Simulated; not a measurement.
# TlBr (Pm-3m): thermal expansion from first principles, part 3 of 3

Wanted: α(T), C_P(T) and B(T) of TlBr in the quasi-harmonic approximation.

DFT RPBE, scalar-relativistic, plane waves, PAW.

So far. Step 2 (Probe on a coarse mesh): The start is under 3.3 GPa at this level and looks like an insulator or semiconductor on this mesh. Step 5 (Tight relaxation): The residual pressure is -4.6e-5 GPa, small enough for phonons. The relaxed cell has a = 4.203 Å (conventional setting).

## 8. Phonons of the refused cell

The study refused this cell, so its phonons are run alone to see which modes are imaginary.

input.yaml

```yaml
crystal:
  lattice:
    - [4.2032051376, 0.0, 0.0]
    - [0.0, 4.2032051376, 0.0]
    - [0.0, 0.0, 4.2032051376]
  atoms:
    - { symbol: Tl, position: [0.0, 0.0, 0.0] }
    - { symbol: Br, position: [0.5, 0.5, 0.5] }
kpoints:
  mp_grid: { grid: [6, 6, 6] }
hamiltonian:
  xc: rpbe
scf:
  occupations: { method: fixed }
  lower_state_search: "off"
output:
  eigenvalues: true
phonons:
  method: dfpt
  dielectric: true
  rigid_motions: translations
  qmesh: [2, 2, 2]
  temperatures: { t_max: 1000, t_step: 50 }
  qpath:
    path:
      - [[0.0, 0.0, 0.0], [0.0, 0.5, 0.0], [0.5, 0.5, 0.0], [0.0, 0.0, 0.0], [0.5, 0.5, 0.5], [0.0, 0.5, 0.0]]
      - [[0.5, 0.5, 0.5], [0.5, 0.5, 0.0]]
    npoints: 10
```

On the command line:

```sh
> dft run input.yaml --threads 8 --pin off --max-ram 16384MiB --backend cpu --events-out ev --progress --plain --runs-dir out
```

Numbers of over 12 decimals in the logs are rounded to 6 here.

The log of the run:

```text
[...]
Crystal: 2 atoms, lattice volume = 74.258 Å³
Basis set: ecut = 420 eV, 1419 PW (Γ), exchange–correlation on 60×60×60 points (8 copies of the dense FFT grid, shifted against one another)
Bands: 14, of which v1, the nominal top of the filled ones, is band 10 counted from 1 (9 counted from 0)
Symmetry: 48 space group operations
k-points: 40 of 216 (irreducible under 8 space group operations, time reversal used)
[...]
SCF iter   1: F=—  HF=-14250.358591 eV  |F-HF|=—  |Δ(HF+E_count)|=         —  Δρ=3.05e-3  dr2=1.35e-2  ethr=1.77e-3  ⟨swp⟩=4.8  Hψ=2517  notcnv=0  defer=61
[...]
SCF iter   9: F=-14250.356156 eV  HF=-14250.356156 eV  |F-HF|=5.46e-12  |Δ(HF+E_count)|=  1.82e-12  Δρ=3.12e-8  dr2=1.77e-12  ethr=1.00e-12  ⟨swp⟩=8.6  Hψ=3580  notcnv=0
SCF 1 converged in 9 iterations: F = -14250.356156 eV  dr2 = 1.77e-12
[...]
DFPT response loops at Γ: preconditioner auto → none (the input reference at scf.mixing.eps_inf says where Resta's filter doesn't serve); β = 0.50; Broyden in place of MSR1
── the response to a field inside a basis, on 6×6×6 k-points: an SCF that follows is theirs, and a resumed run solves both again ──
Bands: 11, of which v1, the nominal top of the filled ones, is band 10 counted from 1 (9 counted from 0)
k-points: 10 of 216
[...]
Eigensolver: Dense (10 Hₖ)
SCF iter   1: F=—  HF=-14250.354776 eV  |F-HF|=—  |Δ(HF+E_count)|=         —  Δρ=4.68e-5  dr2=5.96e-7  ethr=1.00e-1
[...]
SCF iter   3: F=-14250.354781 eV  HF=-14250.354781 eV  |F-HF|=5.86e-9  |Δ(HF+E_count)|=   1.37e-6  Δρ=2.12e-6  dr2=2.86e-9  ethr=7.55e-10
SCF 1 converged in 3 iterations: F = -14250.354781 eV  dr2 = 2.86e-9
[...]
WARN: field response: ε∞ stands inside a basis, on 6×6×6 points; the force constants stand on the 6×6×6 k-mesh, whose period is 13.17 times the interband length at k = (0.0000, 0.0000, -0.5000), direct gap 2.388 eV, under 14: take them and everything formed from them as unconverged, and compare with a denser kpoints.mp_grid
NSCF: frozen V_eff on 20 k-points
[...]
DFPT response loops at q = (0, 0, -0.5) (fractional): preconditioner auto → Resta (q_TF=auto, 2.192 Å⁻¹)  ε∞=5.0 (no band partly filled); β = 1.00, the filter's whole step (`scf.mixing.beta` (0.50) is not read by the response loops at its default; to damp them type it under 1.00, their step now; it binds the ground state too); Broyden in place of MSR1
[...]
SCF converged after 9 iterations
Free energy (F): -14250.356156 eV
[...]
Internal energy: -14250.356156 eV  (E = F + TS)
E sigma→0 (E₀):  -14250.356156 eV
Fermi energy:    3.303699 eV
[...]
--- Band table (eV; the first three rows and the last of 40) ---
  k-point 0: bands = [... 6 lower, -0.9504, 2.6392, 2.6392, 2.6392, 10.0479, 10.0479, 10.0479, 10.8612]
  k-point 1: bands = [... 6 lower, -1.0446, 2.6986, 2.7185, 2.7185, 8.4176, 9.8185, 9.8185, 11.0377]
  k-point 2: bands = [... 6 lower, -1.2473, 2.8879, 2.8879, 2.9932, 6.5689, 9.3511, 9.3511, 11.5280]
  k-point 39: bands = [... 6 lower, 0.4607, 2.1333, 2.1333, 2.1333, 6.1372, 6.1372, 6.1372, 15.4008]
--- Phonons (Γ-DFPT): 2 representative perturbations + reference, on 40 of 216 k-points (Σ response iterations 6) ---
  k mesh reduced under 8 symmetry operations, with k and −k counted as one. Each operation leaves every solved perturbation unchanged. A smaller set is not considered because the run solves the response to a homogeneous field
  ASR residual: 6.963e-5 → 0.000e0 eV/Å²; symmetrization residual: 2.802e-5 eV/Å²
  ASR residual per site (eV/Å²): 2.67e-5 6.96e-5
  Γ frequencies (cm⁻¹): -29.59 -29.59 -29.59 0.00 0.00 0.00
  ε∞ (high-frequency dielectric tensor):
        4.923611     0.000000     0.000000
        0.000000     4.923611     0.000000
        0.000000     0.000000     4.923611
  softest optical mode at Γ: -29.59 cm⁻¹; the repairs (sum rule, projections) moved no ω² at Γ by more than (0.90 cm⁻¹)²
  Born effective charges Z* (e; rows j = field, columns β = displacement):
    site 0:
         1.95391   -0.00000    0.00000
        -0.00000    1.95391    0.00000
         0.00000    0.00000    1.95391
    site 1:
        -1.95391    0.00000    0.00000
         0.00000   -1.95391    0.00000
         0.00000    0.00000   -1.95391
  Z* charge neutrality: 3.684e-3 e pre-enforcement
  solved inside a basis spanned on kpoints, on 6×6×6 k-points, its susceptibility summed on 10×10×10: ε∞ is read to err by 1.6e-2, Z* by 1.6e-2 e (field_mesh: kpoints solves on kpoints); Z* is corrected for what the basis lacks
  optical modes at Γ without the LO–TO term, one row a degenerate level:
      ω (cm⁻¹)  modes    IR ((D/Å)²/amu)
        -29.59      3             4.5998
  optical modes at Γ + LO–TO along q̂ = [1.0000, 0.0000, 0.0000]:
      ω (cm⁻¹)  modes    IR ((D/Å)²/amu)
        -29.59      2             3.0665
         89.83      1             1.5333
  optical modes at Γ + LO–TO along q̂ = [0.0000, 1.0000, 0.0000]:
      ω (cm⁻¹)  modes    IR ((D/Å)²/amu)
        -29.59      2             3.0665
         89.83      1             1.5333
  optical modes at Γ + LO–TO along q̂ = [0.0000, 0.0000, 1.0000]:
      ω (cm⁻¹)  modes    IR ((D/Å)²/amu)
        -29.59      2             3.0665
         89.83      1             1.5333
--- Phonons (arbitrary-q DFPT): 4 irreducible q on the 2×2×2 mesh ---
  q = [0.0000, 0.0000, 0.0000] (star 1, of the zone-centre solve; hermiticity 3.03e-4, symmetrization 8.14e-12): -29.59 -29.59 -29.59 0.00 0.00 0.00
  q = [0.0000, 0.0000, -0.5000] (star 3, 4 solved perturbations in 208 linear systems a pass and spin channel, the states on 64 of 216 k-point pairs; hermiticity 9.07e-14, symmetrization 1.93e-13): -14.82 -14.82 19.40 19.40 55.10 87.98
[...]
q = [-0.5000, -0.5000, -0.5000] (star 1, 2 solved perturbations on 40 of 216 k-point pairs; hermiticity 1.56e-13, symmetrization 1.35e-11): 29.31 29.31 29.31 65.48 65.48 65.48
  sum rule: each row above includes the acoustic sum rule's correction from the zone centre's row sums; it moved no ω² by more than (0.49 cm⁻¹)²
  mesh force constants: q→R imaginary residual 1.68e-17; ASR residual 6.963e-5 → 0.000e0 eV/Å²; symmetrization residual 4.441e-16 eV/Å²
  interpolated dispersion: 63 rows × 6 modes
  density of states and harmonic sums: on the 16×16×16 q-mesh, interpolated from the force constants of a 2×2×2 supercell (with the dipole–dipole term)
  largest difference from the sums on the solved wave vectors: F 3.86e-1 eV, S 4.86e-4 and C_V 1.00e-4 eV/K
  zero-point energy: 0.011193 eV/cell   skipped modes (ω ≤ 0): 193, of them read as no rigid motion or as one in doubt: 190 (1.089e0 modes/cell left out, lowest -29.59 cm⁻¹)   left out of the sums: 1.82e-1 of the cell's modes: C_V's classical limit lies that fraction below 3 k_B per atom; for a crystal, a wire or a layer, F and S can be off by more, and a phonons.interpolated_qmesh denser along its periods is the remedy for the sampling
```

Run time: 13 s. Hardware: 8 threads of Arm Neoverse V1, shared host; peak memory 0.56 GiB.

This step gave:

* Γ frequencies: -29.59, -29.59, -29.59, 0, 0, 0 cm⁻¹ (negative: imaginary)
* lowest frequency on the path: -29.59 cm⁻¹
* point group: m-3m
* highest frequency: 89.8 cm⁻¹

ε∞:

```
4.92 0.00 0.00
0.00 4.92 0.00
0.00 0.00 4.92
```

Born charge (rows field, columns displacement) (e), principal values of the symmetric part by kind of site:

| atom | atoms with these values | low | middle | high | mean |
| --- | --- | --- | --- | --- | --- |
| Tl1 | 1 | 1.95 | 1.95 | 1.95 | 1.95 |
| Br2 | 1 | -1.95 | -1.95 | -1.95 | -1.95 |

In full for Br2:

```
-1.95  0.00  0.00
 0.00 -1.95  0.00
 0.00  0.00 -1.95
```

LO-TO term included. Phonon branches along the path, in cm⁻¹:

| point | branch 1 | branch 2 | branch 3 | branch 4 | branch 5 | branch 6 |
| --- | --- | --- | --- | --- | --- | --- |
| Γ | -30 | -30 | 0 | 0 | 0 | 90 |
| halfway | -21 | -21 | 10 | 10 | 38 | 89 |
| X | -15 | -15 | 19 | 19 | 55 | 88 |
| halfway | -17 | -11 | 14 | 28 | 50 | 71 |
| M | -25 | -20 | 22 | 22 | 50 | 50 |
| halfway | -20 | 3 | 17 | 28 | 41 | 78 |
| Γ | -30 | -30 | 0 | 0 | 0 | 90 |
| halfway | 14 | 14 | 25 | 38 | 38 | 70 |
| R | 29 | 29 | 29 | 66 | 66 | 66 |
| halfway | 11 | 18 | 30 | 35 | 50 | 64 |
| X | -15 | -15 | 19 | 19 | 55 | 88 |
| jump to R | 29 | 29 | 29 | 66 | 66 | 66 |
| halfway | 16 | 27 | 27 | 43 | 58 | 58 |
| M | -25 | -20 | 22 | 22 | 50 | 50 |

The phonon branches as a text plot (rows in cm⁻¹):

```
     87 |*********             ******                   **
     82 |         *           *      **                *
     77 |          *         *         *              *
     72 |                  **
     67 |                               *     **     *    *
     62 |           *     *              *****  *****     ***
     57 |       *    *   *                  *    **      * * *
     52 |      * ***  ***                  *      **  ***   * ***
     48 |     *     ***  ****                       **
     43 |    *               *           **        *         *
     38 |   *                           *           *
     33 |                     *        *
     28 |         ****    ******         **************   ****
     23 |  *     *    *****    *     ****  *      **  ***  ** ***
     18 | *   ****  **     ***  *   *    **        **  ***   *
     13 |    *    *                     *           **
      8 |* **      *          ** * *   *
      3 |**                  *  **                    *
     -2 |                         *                  *
     -7 |         *        **
    -12 |        *             *     **               ***     **
    -17 |    ****************                            *     **
    -22 |   *        ** **   ****   *                           *
    -27 |***           *        ****
         Γ      X      M          Γ            R        X|R     M
```

The phonon density of states has structure finer than the step of the table below, so its rows give means over 2.5 cm⁻¹, whole bins alone (the curve runs from -29.5 to 90.5 cm⁻¹). Peaks (cm⁻¹: height): -15.50: 0.105, 28.50: 0.259, 49.50: 0.146, 61.50: 0.0771.

Tetrahedra on 16 16 16, mean over bins of 1 cm⁻¹. Table of phonon density of states by wavenumber; means over each step:

wavenumber (cm⁻¹), phonon density of states (1/cm⁻¹/cell) and a bar:
```
    -27.5      0.005 
    -25.0      0.011 #
    -22.5      0.020 ##
    -20.0      0.046 ######
    -17.5      0.094 ##############
    -15.0      0.094 ##############
    -12.5      0.053 ########
    -10.0      0.036 #####
     -7.5      0.028 ####
     -5.0      0.025 ###
     -2.5      0.024 ###
      0.0      0.024 ###
      2.5      0.027 ###
      5.0      0.033 ####
      7.5      0.041 ######
     10.0      0.055 ########
     12.5      0.073 ###########
     15.0      0.089 #############
     17.5      0.108 ################
     20.0      0.118 ##################
     22.5      0.115 #################
     25.0      0.124 ###################
     27.5      0.194 ##############################
     30.0      0.092 ##############
     32.5      0.027 ###
     35.0      0.023 ###
     37.5      0.025 ###
     40.0      0.027 ####
     42.5      0.033 ####
     45.0      0.045 ######
     47.5      0.076 ###########
     50.0      0.110 #################
     52.5      0.055 ########
     55.0      0.034 #####
     57.5      0.034 #####
     60.0      0.050 #######
     62.5      0.056 ########
     65.0      0.033 ####
     67.5      0.027 ###
     70.0      0.026 ###
     72.5      0.026 ###
     75.0      0.025 ###
     77.5      0.026 ###
     80.0      0.026 ###
     82.5      0.027 ####
     85.0      0.029 ####
     87.5      0.026 ###
```

No LO-TO term. Modes at Γ, with each element's share of the kinetic energy (negative means imaginary):

| mode | frequency (cm⁻¹) | symmetry | Tl % | Br % |
| --- | --- | --- | --- | --- |
| 1 | -29.6 | T1u | 28 | 72 |
| 2 | -29.6 | T1u | 28 | 72 |
| 3 | -29.6 | T1u | 28 | 72 |
| 4 | 0.0 | T1u | 72 | 28 |
| 5 | 0.0 | T1u | 72 | 28 |
| 6 | 0.0 | T1u | 72 | 28 |

Displacements in mode 2 (-29.6 cm⁻¹), the largest set to 1:
```
Tl1 -0.39  0.00  0.00
Br2  1.00  0.00  0.00
```

The modes has structure finer than the step of the table below, so its rows give means over 5 cm⁻¹, whole bins alone (the curve runs from -39.6 to 102 cm⁻¹). Peaks (cm⁻¹: height): Br -17.2: 0.0183, 23.0: 0.0621, 37.3: 0.0261, 49.8: 0.0606, 62.3: 0.0471; Tl -16.4: 0.0757, 14.0: 0.0635, 27.4: 0.102, 49.8: 0.0327.

Phonopy on the run's constants, 13x13x13 mesh, Gaussian sigma 2.0 cm⁻¹. The modes by wavenumber; means over each step; values in 1/cm⁻¹/cell:

| wavenumber (cm⁻¹) | Br | Tl |
| --- | --- | --- |
| -35 | 4.6e-5 | 2.0e-5 |
| -30 | 0.00176 | 9.0e-4 |
| -25 | 0.00781 | 0.00589 |
| -20 | 0.0157 | 0.0391 |
| -15 | 0.0150 | 0.0643 |
| -10 | 0.00977 | 0.0425 |
| -5 | 0.00893 | 0.0190 |
| 0 | 0.00259 | 0.00866 |
| 5 | 0.00648 | 0.0154 |
| 10 | 0.0224 | 0.0338 |
| 15 | 0.0354 | 0.0569 |
| 20 | 0.0440 | 0.0677 |
| 25 | 0.0551 | 0.0902 |
| 30 | 0.0320 | 0.0626 |
| 35 | 0.0216 | 0.00943 |
| 40 | 0.0211 | 0.00687 |
| 45 | 0.0329 | 0.0174 |
| 50 | 0.0547 | 0.0288 |
| 55 | 0.0348 | 0.00905 |
| 60 | 0.0431 | 0.00256 |
| 65 | 0.0357 | 0.00288 |
| 70 | 0.0225 | 0.00266 |
| 75 | 0.0222 | 0.00303 |
| 80 | 0.0230 | 0.00338 |
| 85 | 0.0221 | 0.00392 |
| 90 | 0.00910 | 0.00202 |
| 95 | 2.8e-4 | 7.7e-5 |
| 100 | 0 | 0 |

The lowest solved frequency is -29.6 cm⁻¹, so the cell is unstable here and gives no valid free energy.

## 9. Summary of results

| Quantity | Value |
| --- | --- |
| lowest frequency at the solved wavevectors | -29.6 cm⁻¹ |

In words: With imaginary harmonic modes at the relaxed cell the quasi-harmonic free energy is undefined, so no expansion is obtained for this phase at this level. The softest solved mode is 30i cm⁻¹ at q = (0, 0, 0), and 3 of 4 solved wavevectors carry a mode beyond 8i cm⁻¹. The starting cell comes from a crystallographic database, so the instability may belong to the level of theory or to the 0 K harmonic picture and not to the crystal; this functional changes the volume by +18 % against that cell. The log warns that the k-mesh is coarse for the response calculation and asks for a check on a denser one. The PAW files were made for PBE and are used here under another functional, for which the program regenerates the frozen cores. The cell of these runs is 18 % larger in volume than the database cell, so they may describe another state of the crystal than the one measured.

[Logs are printed without paths, hosts, clocks, repeated set-up lines and the standing remarks that a program may print on its own settings, such as how far it seeks lower states.]

[Hosts, paths, dates, database ids (printed as entryN), source tags and the programs' standing remarks are cut or masked in the printed files.]

[A step with changed settings may run another functional than the one named; its input shows which.]
